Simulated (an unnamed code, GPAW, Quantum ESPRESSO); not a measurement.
**Monolayer T-VS2: surface electronic structure**

Wanted: the bands by layer, the work function or ionisation potential, and valence spectra of monolayer T-VS2.

Main program and level: unnamed code, Quantum ESPRESSO 7.5 and GPAW 26.7.0; DFT, LDA, plane-wave PAW, default files, scalar-relativistic, in the first sound run; inputs show where later runs differ.

### 1. The structure

The structure is trigonal, space group P-3m1 (No. 164). The conventional cell has a = 3.270 Å, b = 3.270 Å, c = 5.933 Å, α = 90.00°, β = 90.00°, γ = 120.00°. Nearest to V lie 6 S at 2.36 Å. S has 3 V at 2.36 Å nearest. Farther neighbours and most contacts between anions are not listed.

### 2. The crystal that the slab is cut from

The crystal itself, as given and without relaxation, is the reference for what the surface changes.

Input file input.yaml:

```yaml
crystal:
  lattice:
    - [3.2696652275, 0.0, 0.0]
    - [-1.6348326138, 2.8316131489, 0.0]
    - [0.0, 0.0, 5.93307177]
  atoms:
    - { symbol: V, position: [0.0, 0.0, 0.0], spin: 2.0 }
    - { symbol: S, position: [0.3333333333, 0.6666666667, 0.23937667] }
    - { symbol: S, position: [0.6666666667, 0.3333333333, 0.76062333] }
magnetization:
  spin_polarized: true
kpoints:
  mp_grid: { grid: [18, 18, 8] }
scf:
  occupations: { method: fermi_dirac, width: 0.05 }
  n_extra_bands: 12
hamiltonian:
  xc: lda
  pseudopotentials: { kind: paw }
output:
  forces: true
  stress: true
  efg: { contact_densities: true }
  dos:
    projected: true
    de: 0.05
    e_range: [-30, 12]
    nscf_kmesh: { grid: [18, 18, 10] }
```

Command:

```sh
dft run input.yaml --threads 4 --pin off --max-ram 12288MiB --backend cpu --events-out ev --progress --plain --runs-dir out
```

Numbers of over 12 decimals in the logs are rounded to 6 here.

What it wrote:

```text
scf.n_extra_bands = 12 over 13 filled bands (N_el = 25.0): the run solves 25 bands
Engine: dft, aarch64-unknown-linux-gnu
Pseudopotentials: kind: paw
Pseudopotential: V, paw, valence charge 13, recommended cutoff 420 eV (normal), V.paw
Pseudopotential: S, paw, valence charge 6, recommended cutoff 420 eV (normal), S.paw
Functional definition: SPW92
  exchange = slater_x
  correlation = pw_c
Crystal: 3 atoms, lattice volume = 54.931 Å³
Basis set: ecut = 420 eV, 1087 PW (Γ)
Bands: 25, of which v1, the nominal top of the filled ones, is band 13 counted from 1 (12 counted from 0)
Symmetry: 12 space group operations
Space group: P-3m1 (ITA 164), of the structure as read, at distance tolerance 3.8e-5 Å
Magnetic group: BNS 164.85 (UNI 1315), of the structure as read, at distance tolerance 3.8e-5 Å
k-points: 266 of 2592
Non-local potential: V, projectors of the file, l = 0: 3, l = 1: 2, l = 2: 3, l = 3: 1
Non-local potential: S, projectors of the file, l = 0: 2, l = 1: 2, l = 2: 2
PAW form: soft (Blöchl's): semilocal exchange-correlation on the pseudo side does not see the compensation charge
PAW frozen core: V, regenerated for the run's functional, and the local potential with it (the file was generated under x = pbe(κ = 0.804, μ = 0.219515), c = pbe(β = 0.066725))
PAW frozen core: S, regenerated for the run's functional, and the local potential with it (the file was generated under x = pbe(κ = 0.804, μ = 0.219515), c = pbe(β = 0.066725))
PAW one-centre angular grid: V, 590 points (default); XC on 64 Gauss nodes
PAW one-centre angular grid: S, 110 points (default); XC on 64 Gauss nodes
Initial density: superposition of atomic densities (chi_scale 0.1, normalization cell, long waves kept (reshape's long-wave potential 0.05 eV rms))
Starting moments: Σ|m| = 2 μB on 1 of 3 sites
Initial wavefunctions: pseudopotential atomic-orbital guess
Functional: x = slater, c = lda
SCF iter   1: F=—  HF=-4603.506638 eV  |F-HF|=—  |Δ(HF+E_count)|=         —  Δρ=7.72e-2 (↑7.72e-2 ↓4.50e-2)  dr2=2.37e0  dr2_m=1.61e0  M=0.463 μB ∫|m|=0.522 μB  β_m=0.30  ethr=3.10e-3  ⟨swp⟩=5.2  Hψ=63472  notcnv=0  defer=625
Mixer restart at iter 1: flushing history
preconditioner: auto → Kerker (q_TF=auto, 2.393 Å⁻¹)  [metal: Δε(μ)=0.002 eV  Ē_g=12.539 eV  σ=0.050 eV  W_gap=0.01  n_scr=10 (ndim 8)  ℏωp=20.7 eV  f_vac=0.002  D(μ)=2.11/eV (n_scr^D=22)]
spin=Collinear: Kerker preconditioning applied to the charge; magnetization (m = ρ↑ − ρ↓) channel mixes plain (no charge-response kernel on spin).
SCF iter   2: F=—  HF=-4602.540419 eV  |F-HF|=—  |Δ(HF+E_count)|=   9.66e-1  Δρ=4.25e-2 (↑4.25e-2 ↓3.70e-2)  dr2=1.48e0  dr2_m=6.75e-1  M=0.518 μB ∫|m|=0.600 μB  β_m=0.52  ethr=3.10e-3  ⟨swp⟩=2.1  Hψ=22509  notcnv=0  defer=1815
SCF iter   3: F=—  HF=-4602.336172 eV  |F-HF|=—  |Δ(HF+E_count)|=   2.04e-1  Δρ=1.73e-2 (↑9.30e-3 ↓1.73e-2)  dr2=7.63e-1  dr2_m=6.30e-2  M=0.465 μB ∫|m|=0.566 μB  β_m=0.76  ethr=3.10e-3  ⟨swp⟩=2.2  Hψ=18248  notcnv=0  defer=1828
SCF iter   4: F=—  HF=-4602.165388 eV  |F-HF|=—  |Δ(HF+E_count)|=   1.71e-1  Δρ=5.69e-3 (↑5.69e-3 ↓3.61e-3)  dr2=6.38e-2  dr2_m=1.71e-3  M=0.307 μB ∫|m|=0.380 μB  β_m=0.88  ethr=3.05e-3  ⟨swp⟩=2.2  Hψ=20005  notcnv=2  defer=1862
SCF iter   5: F=—  HF=-4602.206851 eV  |F-HF|=—  |Δ(HF+E_count)|=   4.15e-2  Δρ=4.47e-3 (↑4.47e-3 ↓1.99e-3)  dr2=2.82e-2  dr2_m=1.23e-3  M=0.275 μB ∫|m|=0.334 μB  β_m=0.94  ethr=2.55e-4  ⟨swp⟩=2.8  Hψ=24772  notcnv=0  defer=1735
SCF iter   6: F=—  HF=-4602.207306 eV  |F-HF|=—  |Δ(HF+E_count)|=   4.55e-4  Δρ=1.57e-3 (↑1.08e-3 ↓1.57e-3)  dr2=6.27e-3  dr2_m=3.76e-5  M=0.273 μB ∫|m|=0.329 μB  β_m=0.97  ethr=1.13e-4  ⟨swp⟩=2.9  Hψ=24498  notcnv=0  defer=1735
SCF iter   7: F=—  HF=-4602.207696 eV  |F-HF|=—  |Δ(HF+E_count)|=   3.90e-4  Δρ=5.73e-4 (↑5.73e-4 ↓1.56e-4)  dr2=2.78e-4  dr2_m=3.85e-5  M=0.249 μB ∫|m|=0.299 μB  β_m=0.99  ethr=2.51e-5  ⟨swp⟩=2.4  Hψ=20950  notcnv=0  defer=1724
SCF iter   8: F=—  HF=-4602.207672 eV  |F-HF|=—  |Δ(HF+E_count)|=   2.38e-5  Δρ=3.25e-4 (↑3.25e-4 ↓2.85e-4)  dr2=7.64e-6  dr2_m=4.60e-5  M=0.242 μB ∫|m|=0.290 μB  β_m=0.99  ethr=1.11e-6  ⟨swp⟩=1.5  Hψ=15397  notcnv=0  defer=1721
SCF iter   9: F=—  HF=-4602.207671 eV  |F-HF|=—  |Δ(HF+E_count)|=   1.40e-6  Δρ=2.53e-4 (↑2.53e-4 ↓1.39e-4)  dr2=1.47e-5  dr2_m=1.90e-5  M=0.236 μB ∫|m|=0.283 μB  β_m=1.00  ethr=3.06e-8  ⟨swp⟩=2.6  Hψ=18871  notcnv=0  defer=1724
SCF iter  10: F=—  HF=-4602.207668 eV  |F-HF|=—  |Δ(HF+E_count)|=   2.98e-6  Δρ=8.36e-5 (↑8.36e-5 ↓7.22e-5)  dr2=3.92e-7  dr2_m=3.03e-6  M=0.231 μB ∫|m|=0.276 μB  β_m=1.00  ethr=3.06e-8  ⟨swp⟩=1.5  Hψ=16370  notcnv=0  defer=1724
SCF iter  11: F=—  HF=-4602.207667 eV  |F-HF|=—  |Δ(HF+E_count)|=   2.56e-7  Δρ=3.84e-5 (↑3.84e-5 ↓3.09e-5)  dr2=6.39e-8  dr2_m=6.00e-7  M=0.228 μB ∫|m|=0.273 μB  β_m=1.00  ethr=1.57e-9  ⟨swp⟩=2.0  Hψ=18697  notcnv=0  defer=1724
SCF iter  12: F=—  HF=-4602.207667 eV  |F-HF|=—  |Δ(HF+E_count)|=   5.32e-8  Δρ=8.06e-6 (↑8.06e-6 ↓1.75e-6)  dr2=6.29e-8  dr2_m=7.02e-9  M=0.226 μB ∫|m|=0.270 μB  β_m=1.00  ethr=2.55e-10  ⟨swp⟩=2.1  Hψ=20266  notcnv=0  defer=1724
SCF iter  13: F=—  HF=-4602.207667 eV  |F-HF|=—  |Δ(HF+E_count)|=   1.46e-9  Δρ=3.60e-6 (↑3.60e-6 ↓3.06e-6)  dr2=5.97e-10  dr2_m=5.51e-9  M=0.226 μB ∫|m|=0.270 μB  β_m=1.00  ethr=2.51e-10  ⟨swp⟩=1.6  Hψ=15791  notcnv=0  defer=1724
SCF iter  14: F=—  HF=-4602.207667 eV  |F-HF|=—  |Δ(HF+E_count)|=  4.31e-10  Δρ=5.66e-7 (↑5.66e-7 ↓2.73e-7)  dr2=1.08e-10  dr2_m=8.13e-11  M=0.226 μB ∫|m|=0.271 μB  β_m=0.99  ethr=2.39e-12  ⟨swp⟩=2.0  Hψ=20191  notcnv=0  defer=1724
SCF iter  15: F=-4602.207667 eV  HF=-4602.207667 eV  |F-HF|=4.46e-11  |Δ(HF+E_count)|=  4.55e-12  Δρ=1.29e-7 (↑1.29e-7 ↓1.05e-7)  dr2=5.08e-11  dr2_m=8.86e-14  M=0.226 μB ∫|m|=0.271 μB  ethr=1.00e-12  ⟨swp⟩=7.6  Hψ=51687  notcnv=0
SCF 1 converged in 15 iterations: F = -4602.207667 eV  dr2 = 5.08e-11
  greatest PAW one-centre occupation: 1.000 electrons in one spin orbital (limit 2), on the V atom at site 0 (counted from 0), in its partial waves of l = 0
NSCF: frozen V_eff on 330 k-points
SCF converged after 15 iterations
Magnetization: 0.2264 μB (12.6132 up, 12.3868 down)
Absolute magnetization: 0.2704 μB (∫|ρ↑−ρ↓|, with the PAW one-centre terms)
Spin contamination: 0.0023 ħ² per cell (⟨S²⟩ above its minimum at these occupations)
Per-site moments (μB) at R_I (Å): [(0.198101, 0.974465), (-0.00588568, 0.974465), (-0.00588568, 0.974465)]
Free energy (F): -4602.207667 eV
Harris-Foulkes:  -4602.207667 eV  (|F-HF|=4.46e-11)
Internal energy: -4602.186054 eV  (E = F + TS)
E sigma→0 (E₀):  -4602.196861 eV
Entropy (-TS):   -0.021613 eV (-7.204 meV/atom)
Fermi energy:    7.988030 eV
--- Per-component energies (eV) ---
  E_band       = -248.832751
  E_kinetic    = 547.858338
  E_local      = -2098.939093  (includes V_loc(G=0)·N_el)
  E_nonlocal   = 16.563161
  E_hartree    = 916.378805
  E_xc         = -321.244615
  E_vxc        = -339.546987  (∫ρ·V_xc dr)
  E_paw        = -2197.878233  (= ΣΔE_a)
  E_vpaw       = -207.526398  (= ΣTr[D̂ρ^β])
  E_aug_tail   = 0.000250  (compensation charges beyond the density's cutoff)
  E_ewald      = -1465.577212
  E_core_change = 0.652545  (= ΣΔE_core)
  E_smearing   = -0.021613  (= −TS)
  E_closure    = 0.000000  (closes the sum)
  Σ components = -4602.207667   (vs F -4602.207667, Δ=0.00e0)
--- Forces (eV/Å), atoms counted from 1 ---
  atom   1  V     -0.00000000     0.00000000     0.00000000
  atom   2  S     -0.00000000    -0.00000000    -0.24338419
  atom   3  S      0.00000000     0.00000000     0.24338419
  max |Σ_I F_I| component: 2.31e-18 eV/Å
--- Stress (GPa, compression-positive) ---
      -10.703620      -0.000000       0.000000
       -0.000000     -10.703620       0.000000
       -0.000000       0.000000      -4.481946
  P = ⅓ Tr σ = -8.6297 GPa (-86.297 kbar)
--- PAW observables at the nuclei: V_zz in 10²¹ V/m², potentials from the cell's mean, atoms counted from 1 ---
  atom   1  V  V_zz =    -5.093438   η = 0.0000   by run symmetry: allowed
            electrostatic potential = -2688.307188 V   contact ρ = 65592.927871 e/Å³   contact ρ_s (e/Å³): all electrons +0.012655, valence +0.388207
  atom   2  S  V_zz =    -4.313036   η = 0.0000   by run symmetry: allowed
            electrostatic potential = -1633.927507 V   contact ρ = 19608.079970 e/Å³   contact ρ_s (e/Å³): all electrons +0.057534, valence +0.050847
  atom   3  S  V_zz =    -4.313036   η = 0.0000   by run symmetry: allowed
            electrostatic potential = -1633.927507 V   contact ρ = 19608.079970 e/Å³   contact ρ_s (e/Å³): all electrons +0.057534, valence +0.050847
--- Band table (eV; the first three rows and the last of 532) ---
  k-point 0 ↑: bands = [... 9 lower, 7.3948, 7.6599, 7.6599, 7.9723, 8.2253, 8.2253, 11.1515, 11.1515, ... 8 higher]
  k-point 1 ↑: bands = [... 9 lower, 6.9705, 7.6588, 7.6588, 8.2106, 8.2106, 8.2241, 11.1766, 11.1766, ... 8 higher]
  k-point 2 ↑: bands = [... 9 lower, 6.2575, 7.6562, 7.6562, 8.1756, 8.1756, 8.4852, 11.2369, 11.2369, ... 8 higher]
  k-point 265 ↓: bands = [... 9 lower, 4.6054, 5.3587, 5.3587, 8.6514, 8.8431, 8.8431, 11.0225, 11.0225, ... 8 higher]
```

It took 27 s on 4 threads of Arm Neoverse V1, shared host; peak memory 0.81 GiB.

Numbers from this step:

| Property | Result |
| --- | --- |
| free energy | -4602.2077 eV |
| energy at zero smearing | -4602.1969 eV |
| smearing term TS | 0.02161 eV |
| Fermi energy | 7.988 eV |
| magnetization | 0.2264 μB |
| absolute magnetization | 0.2704 μB |
| site moments | 0.1981, -0.005886, -0.005886 μB |
| symmetry operations | 12 |
| pressure | -8.630 GPa |
| zero of energy | Fermi level |
| share of occupied states in no projected shell | 0.0111 of the occupied states in the window |
| DOS at the Fermi level | 2.959 states/eV/cell |

The DOS has structure finer than the step of the table below, so its rows give means over 1 eV, whole bins alone (the curve runs from -15.8 to 11.2 eV). Peaks (eV: height): total -12.2: 6.07, -4.8: 4.38, -3.0: 6.36, 0.8: 7.14; S 3p -4.8: 3.41, -3.0: 3.44, -1.7: 2.27, 3.1: 1.71; V 3d -3.0: 2.75, 0.0: 2.32, 0.8: 5.33, 3.1: 1.98; S 3s -12.2: 5.44; V 4s -14.0: 0.214, 8.0: 0.338, 9.2: 0.180, 10.0: 0.151.

* holds the states left over by the projection beside any projected weight of its own. The DOS by E, zero at the Fermi level; means over each step; values in states/eV/cell:

```tsv
E (eV)	total	S 3p	V 3d	S 3s	V 4s	V 4p*
-15	0	0	0	0	0	0
-14	0.385	0.0115	5.7e-4	0.236	0.135	0.00109
-13	1.33	0.0490	0.0388	1.08	0.151	0.00828
-12	2.28	0.0411	0.174	2.02	0.0332	0.0111
-11	0	0	0	0	0	0
-10	0	0	0	0	0	0
-9	0	0	0	0	0	0
-8	0	0	0	0	0	0
-7	0	0	0	0	0	0
-6	0.384	0.275	0.0677	0.00682	0.0314	0.00369
-5	2.48	1.88	0.429	0.0562	0.0733	0.0430
-4	1.83	1.28	0.411	0.0634	0.0457	0.0356
-3	3.82	2.40	1.26	0.0785	0.0210	0.0597
-2	2.44	1.89	0.435	0.0555	0.0118	0.0514
-1	1.09	0.718	0.339	0.0120	0.00207	0.0203
0	1.92	0.415	1.43	0.0222	0.0118	0.0384
1	4.01	0.884	3.05	0.0113	0.0318	0.0335
2	0.866	0.291	0.499	0.0288	0.00184	0.0445
3	3.01	1.23	1.56	0.0893	0.0123	0.118
4	0.144	0.0507	0.0790	0.00796	0.00141	0.00481
5	0.0121	3.1e-4	1.6e-4	8.7e-5	4.8e-4	0.0110
6	0.530	0.0266	0.0114	0.00618	0.0640	0.421
7	1.66	0.0850	0.0275	0.0342	0.248	1.26
8	2.34	0.101	0.0353	0.0650	0.284	1.85
9	2.62	0.0792	0.0343	0.0283	0.149	2.33
10	2.59	0.0608	0.0225	0.0226	0.121	2.37
```

The spectra weight each projected shell by its atomic cross section (Dirac–Hartree–Slater) and angular factor, for unpolarised light with the analyser at 54.7° from the beam. Broadening, on top of any smearing of the DOS itself: a Gaussian of 0.45 eV and a Lorentzian of 0.2 eV plus 0.05 times the binding energy (full widths), Fermi edge at 300 K. Curves are cut 10 eV under the photon energy, above any shell that the free atom's threshold puts out of reach, or at the lower edge of the window: 11.2 eV at 21.2 eV, 15.8 eV at 40.8 eV, 15.8 eV at 600 eV, 15.8 eV at 1486.7 eV and 15.8 eV at 8047.8 eV. Dipole terms alone, which is rough above 3 keV; no background, satellites or final-state effects.

Share of each shell in the spectrum's area (%), by photon energy:

```tsv
shell	21.2 eV	40.8 eV	600 eV	1486.7 eV	8047.8 eV
V 4s	0.1	0.3	1.1	2.0	4.3
V 3d	43.8	79.1	20.5	8.3	0.8
S 3s	0.0	8.0	34.0	54.9	83.4
S 3p	56.0	12.6	44.2	34.6	11.4
```

Cross sections used, in Mb an electron:

```tsv
shell	21.2 eV	40.8 eV	600 eV	1486.7 eV	8047.8 eV
V 4s	0.075	0.061	0.0014	2.5e-4	5.5e-6
V 3d	2.0	1.9	0.0035	1.4e-4	1.3e-7
S 3s	-	0.21	0.0063	9.8e-4	1.5e-5
S 3p	1.1	0.14	0.0034	2.5e-4	8.4e-7
```

At this lattice the functional leaves a pressure of -8.6 GPa, which narrows the bands against the functional's own equilibrium. At the Fermi level the DOS is 2.96 states/eV a cell, and on the broadened curves V 3d holds 77 % of the total there.

[end of part 1 of 9]

[Logs are printed without paths, hosts, clocks, repeated set-up lines and the standing remarks that a program may print on its own settings, such as how far it seeks lower states.]

[Hosts, paths, dates, database ids (printed as entryN), source tags and the programs' standing remarks are cut or masked in the printed files.]

[Maps of the electrostatic potential energy from the unnamed code leave out the sawtooth potential of an applied field or a dipole correction, so their vacuum need not be flat; work functions include it.]
